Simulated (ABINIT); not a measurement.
**KI (Pm-3m): G0W0 in ABINIT against the wavefunction cutoff in GW**

How does the gap of KI (Pm-3m) converge in the wavefunction cutoff in GW?

Main program and level: ABINIT 10.8.3; LDA and many-body steps on it, plane waves.

This is a report of a sequence of runs, with most program output left out.

### 1. The starting structure

Symmetry: Pm-3m, No. 221, cubic system. The conventional cell has a = 4.291 Å, b = 4.291 Å, c = 4.291 Å, α = 90.00°, β = 90.00°, γ = 90.00°. K has 8 I at 3.72 Å nearest. Nearest to I lie 8 K at 3.72 Å. Farther neighbours and most contacts between anions are not listed.

The cell and positions are those that the Materials Project relaxed with its own functionals (PBE, PBE+U or r2SCAN), kept fixed. This is not the form that KI usually takes at ambient conditions. Spin-orbit coupling is left out unless a step names it.

### 2. Screening, 2×2×2 mesh, 40 bands, screening to 106.1 eV

This step: ABINIT 10.8.3; RPA screening on LDA, plane waves, norm-conserving pseudopotentials.

The RPA dielectric matrix is built and inverted for each q.

The input, run.abi:

```
acell 3*1.0 Angstrom
rprim 
  4.291196660000 0.000000000000 0.000000000000
  0.000000000000 4.291196660000 0.000000000000
  0.000000000000 0.000000000000 4.291196660000
ntypat 2
znucl 19 53
natom 2
typat 1 2
xred 
  0.000000000000 0.000000000000 0.000000000000
  0.500000000000 0.500000000000 0.500000000000
pp_dirpath "pseudos"
pseudos "K.upf, I.upf"
ecut 32
ngkpt 2 2 2
nshiftk 1
shiftk 0 0 0
kptopt 1
chksymbreak 0
istwfk *1
occopt 1
irdwfk 1
optdriver 3
nband 40
ecuteps 3.9
inclvkb 2
awtr 1
symchi 1
ecutwfn 9.6
indata_prefix "in"
outdata_prefix "out"
tmpdata_prefix "tmp"
```

Started as:

```bash
OMP_NUM_THREADS=1 mpirun -n 4 abinit run.abi > log
```

Wall time 2.5 s (4 MPI ranks of Arm Neoverse V1, shared host); peak memory 0.07 GiB.

Numbers from this step:

```yaml
eps_infinity_with_local_fields_on_this_mesh_along_the_program_s_q_direction: 4.804
the_same_without_local_fields: 5.759
plasma_frequency: 16.70 eV
plane_waves_in_the_screening_matrix: 179
```

Local fields lower ε∞ by 17 %. On a Γ-centred mesh this coarse the value itself is usually too large, while a short band sum pulls it down.

### 3. 9.6 Ha

This step: G0W0 on LDA, plane waves, norm-conserving pseudopotentials.

Edit run.abi of step 2 so:

```diff
@@ -23,8 +23,17 @@
 irdwfk 1
-optdriver 3
+optdriver 4
 nband 40
+gwcalctyp 0
+ecutsigx 9.6
+symsigma 1
+nkptgw 2
+kptgw 
+  0.5000000000 0.5000000000 0.0000000000
+  0.0000000000 0.0000000000 0.0000000000
+bdgw 
+  6 10
+  6 11
 ecuteps 3.9
-inclvkb 2
-awtr 1
-symchi 1
+irdscr 1
+ppmodel 1
 ecutwfn 9.6
```

Elapsed: 3.1 s, on 4 MPI ranks; peak memory 0.27 GiB; 12 s of CPU time.

This step gave:

| Property | Result |
| --- | --- |
| G0W0 gap on the points computed | 4.788 eV |
| starting gap on the mesh | 2.984 eV |
| k of the valence top | 0.5, 0.5, 0 |
| k of the conduction bottom | 0, 0, 0 |
| Z at the valence top | 0.807 |
| Z at the conduction bottom | 0.836 |
| least direct G0W0 gap on the computed points | 5.204 eV |

### 4. Screening, 2×2×2 mesh, 40 bands, screening to 106.1 eV

This step: RPA screening on LDA, plane waves, norm-conserving pseudopotentials.

Edit run.abi of step 3 so:

```diff
@@ -23,18 +23,9 @@
 irdwfk 1
-optdriver 4
+optdriver 3
 nband 40
-gwcalctyp 0
-ecutsigx 9.6
-symsigma 1
-nkptgw 2
-kptgw 
-  0.5000000000 0.5000000000 0.0000000000
-  0.0000000000 0.0000000000 0.0000000000
-bdgw 
-  6 10
-  6 11
 ecuteps 3.9
-irdscr 1
-ppmodel 1
-ecutwfn 9.6
+inclvkb 2
+awtr 1
+symchi 1
+ecutwfn 16
 indata_prefix "in"
```

Wall time 2.7 s (4 MPI ranks); peak memory 0.09 GiB.

This step gave:

| Quantity | Value |
| --- | --- |
| ε∞ with local fields, on this mesh, along the program's q direction | 4.793 |
| the same without local fields | 5.744 |
| plasma frequency | 16.71 eV |
| plane waves in the screening matrix | 179 |

### 5. 16 Ha

The self-energy is evaluated for the states that the input lists, and the levels follow from it, in one-shot runs by the linearised quasiparticle equation.

This step: G0W0 on LDA, plane waves, norm-conserving pseudopotentials.

Edit run.abi of step 4 so:

```diff
@@ -23,8 +23,17 @@
 irdwfk 1
-optdriver 3
+optdriver 4
 nband 40
+gwcalctyp 0
+ecutsigx 16
+symsigma 1
+nkptgw 2
+kptgw 
+  0.5000000000 0.5000000000 0.0000000000
+  0.0000000000 0.0000000000 0.0000000000
+bdgw 
+  6 10
+  6 11
 ecuteps 3.9
-inclvkb 2
-awtr 1
-symchi 1
+irdscr 1
+ppmodel 1
 ecutwfn 16
```

Elapsed: 3.2 s, on 4 MPI ranks; peak memory 0.35 GiB.

This step gave:

```yaml
g0w0_gap_on_the_points_computed: 4.790 eV
starting_gap_on_the_mesh: 2.984 eV
k_of_the_valence_top: 0.5, 0.5, 0
k_of_the_conduction_bottom: 0, 0, 0
z_at_the_valence_top: 0.807
z_at_the_conduction_bottom: 0.835
least_direct_g0w0_gap_on_the_computed_points: 5.208 eV
```

The gap on the mesh goes from 2.98 eV to 4.79 eV, a correction of +1.81 eV.

### 6. Screening, 2×2×2 mesh, 40 bands, screening to 106.1 eV

This step: RPA screening on LDA, plane waves, norm-conserving pseudopotentials.

Edit run.abi of step 5 so:

```diff
@@ -23,18 +23,9 @@
 irdwfk 1
-optdriver 4
+optdriver 3
 nband 40
-gwcalctyp 0
-ecutsigx 16
-symsigma 1
-nkptgw 2
-kptgw 
-  0.5000000000 0.5000000000 0.0000000000
-  0.0000000000 0.0000000000 0.0000000000
-bdgw 
-  6 10
-  6 11
 ecuteps 3.9
-irdscr 1
-ppmodel 1
-ecutwfn 16
+inclvkb 2
+awtr 1
+symchi 1
+ecutwfn 24
 indata_prefix "in"
```

Wall time 2.9 s (4 MPI ranks); peak memory 0.1 GiB.

Numbers from this step:

```
ε∞ with local fields, on this mesh, along the program's q direction : 4.792
the same without local fields                                       : 5.741
plasma frequency                                                    : 16.71 eV
plane waves in the screening matrix                                 : 179
```

### 7. 24 Ha

This step: G0W0 on LDA, plane waves, norm-conserving pseudopotentials.

Edit run.abi of step 6 so:

```diff
@@ -23,8 +23,17 @@
 irdwfk 1
-optdriver 3
+optdriver 4
 nband 40
+gwcalctyp 0
+ecutsigx 24
+symsigma 1
+nkptgw 2
+kptgw 
+  0.5000000000 0.5000000000 0.0000000000
+  0.0000000000 0.0000000000 0.0000000000
+bdgw 
+  6 10
+  6 11
 ecuteps 3.9
-inclvkb 2
-awtr 1
-symchi 1
+irdscr 1
+ppmodel 1
 ecutwfn 24
```

It took 3.4 s on 4 MPI ranks; peak memory 0.41 GiB; 13 s of CPU time.

This step gave:

| Quantity | Value |
| --- | --- |
| G0W0 gap on the points computed | 4.788 eV |
| starting gap on the mesh | 2.984 eV |
| k of the valence top | 0.5, 0.5, 0 |
| k of the conduction bottom | 0, 0, 0 |
| least direct G0W0 gap on the computed points | 5.207 eV |

Against the run before, the gap moves by −0.002 eV.

### 8. Screening, 2×2×2 mesh, 40 bands, screening to 106.1 eV

This step: RPA screening on LDA, plane waves, norm-conserving pseudopotentials.

Edit run.abi of step 7 so:

```diff
@@ -23,18 +23,8 @@
 irdwfk 1
-optdriver 4
+optdriver 3
 nband 40
-gwcalctyp 0
-ecutsigx 24
-symsigma 1
-nkptgw 2
-kptgw 
-  0.5000000000 0.5000000000 0.0000000000
-  0.0000000000 0.0000000000 0.0000000000
-bdgw 
-  6 10
-  6 11
 ecuteps 3.9
-irdscr 1
-ppmodel 1
-ecutwfn 24
+inclvkb 2
+awtr 1
+symchi 1
 indata_prefix "in"
```

Run time: 3.3 s. Hardware: 4 MPI ranks; peak memory 0.44 GiB.

This step gave:

```yaml
eps_infinity_with_local_fields_on_this_mesh_along_the_program_s_q_direction: 4.792
the_same_without_local_fields: 5.742
plasma_frequency: 16.71 eV
plane_waves_in_the_screening_matrix: 179
```

### 9. 32 Ha

This step: G0W0 on LDA, plane waves, norm-conserving pseudopotentials.

Edit run.abi of step 8 so:

```diff
@@ -23,8 +23,17 @@
 irdwfk 1
-optdriver 3
+optdriver 4
 nband 40
+gwcalctyp 0
+ecutsigx 32
+symsigma 1
+nkptgw 2
+kptgw 
+  0.5000000000 0.5000000000 0.0000000000
+  0.0000000000 0.0000000000 0.0000000000
+bdgw 
+  6 10
+  6 11
 ecuteps 3.9
-inclvkb 2
-awtr 1
-symchi 1
+irdscr 1
+ppmodel 1
 indata_prefix "in"
```

The job ended after 3.7 s (4 MPI ranks; peak memory 0.55 GiB).

This step gave:

| Property | Result |
| --- | --- |
| G0W0 gap on the points computed | 4.788 eV |
| starting gap on the mesh | 2.984 eV |
| k of the valence top | 0.5, 0.5, 0 |
| k of the conduction bottom | 0, 0, 0 |
| least direct G0W0 gap on the computed points | 5.206 eV |

Against the run before, the gap moves by +0.000 eV.

### 10. Side by side

Times are wall times on 4 MPI ranks of Arm Neoverse V1, shared host, good to a factor of about two. A run's time includes the screening step that it read.

| run | mesh | bands | screening cutoff (eV) | DFT gap (eV) | gap on the mesh (eV) | direct (eV) | ε∞ used | time |
| --- | --- | --- | --- | --- | --- | --- | --- | --- |
| 9.6 Ha | 2×2×2 | 40 | 106.1 | 2.984 | 4.788 | 5.204 | 4.80 | 5.6 s |
| 16 Ha | 2×2×2 | 40 | 106.1 | 2.984 | 4.790 | 5.208 | 4.79 | 6 s |
| 24 Ha | 2×2×2 | 40 | 106.1 | 2.984 | 4.788 | 5.207 | 4.79 | 6.2 s |
| 32 Ha | 2×2×2 | 40 | 106.1 | 2.984 | 4.788 | 5.206 | 4.79 | 7 s |

### 11. Outcome

```
9.6 Ha       : 4.788 eV
16 Ha        : 4.790 eV
24 Ha        : 4.788 eV
32 Ha        : 4.788 eV
known limits : not at the basis limit; no spin-orbit coupling; coarse k mesh
```

What this shows: The setting moved: wavefunction cutoff in GW. From 9.6 Ha to 32 Ha the gap moves by +0.00 eV. It holds to 0.03 eV from 9.6 Ha on. Bands and screening cutoff are coupled, so a series along one setting does not show full convergence. The exchange cutoff follows the wavefunction cutoff here. Bands and cutoff are finite, so the gap is not at the basis limit. The miss can reach some tenths of an eV and take either sign; the mesh is an error of its own. In the G0W0 runs levels were corrected at 2 k points alone, so a gap called «on the mesh» is the least over those, and an edge elsewhere would be missed. The 2×2×2 mesh is coarse for this cell, which bears on the long-range parts of exchange and screening. The many-body steps are scalar-relativistic: spin-orbit coupling is not in them.

[Paths, hosts, dates, memory and timing lines, banners, echoed tables and standing remarks are left out of the program output.]

[Logs are printed without paths, hosts, clocks, repeated set-up lines and the standing remarks that a program may print on its own settings, such as how far it seeks lower states.]

[Runs of the session that timed out or met a known fault of the program may be left out.]

[Hosts, paths, dates, database ids (printed as entryN), source tags and the programs' standing remarks are cut or masked in the printed files.]

[G0W0 gaps are taken among the corrected bands and points alone; a level outside them can change the order at an edge.]

[Where the unnamed code stands beside ABINIT at settings called matched, ABINIT's density can come from a denser mesh and the files from another edition; pairs whose starting gaps differed by over 0.03 eV were left out, so agreement reads better than it is.]
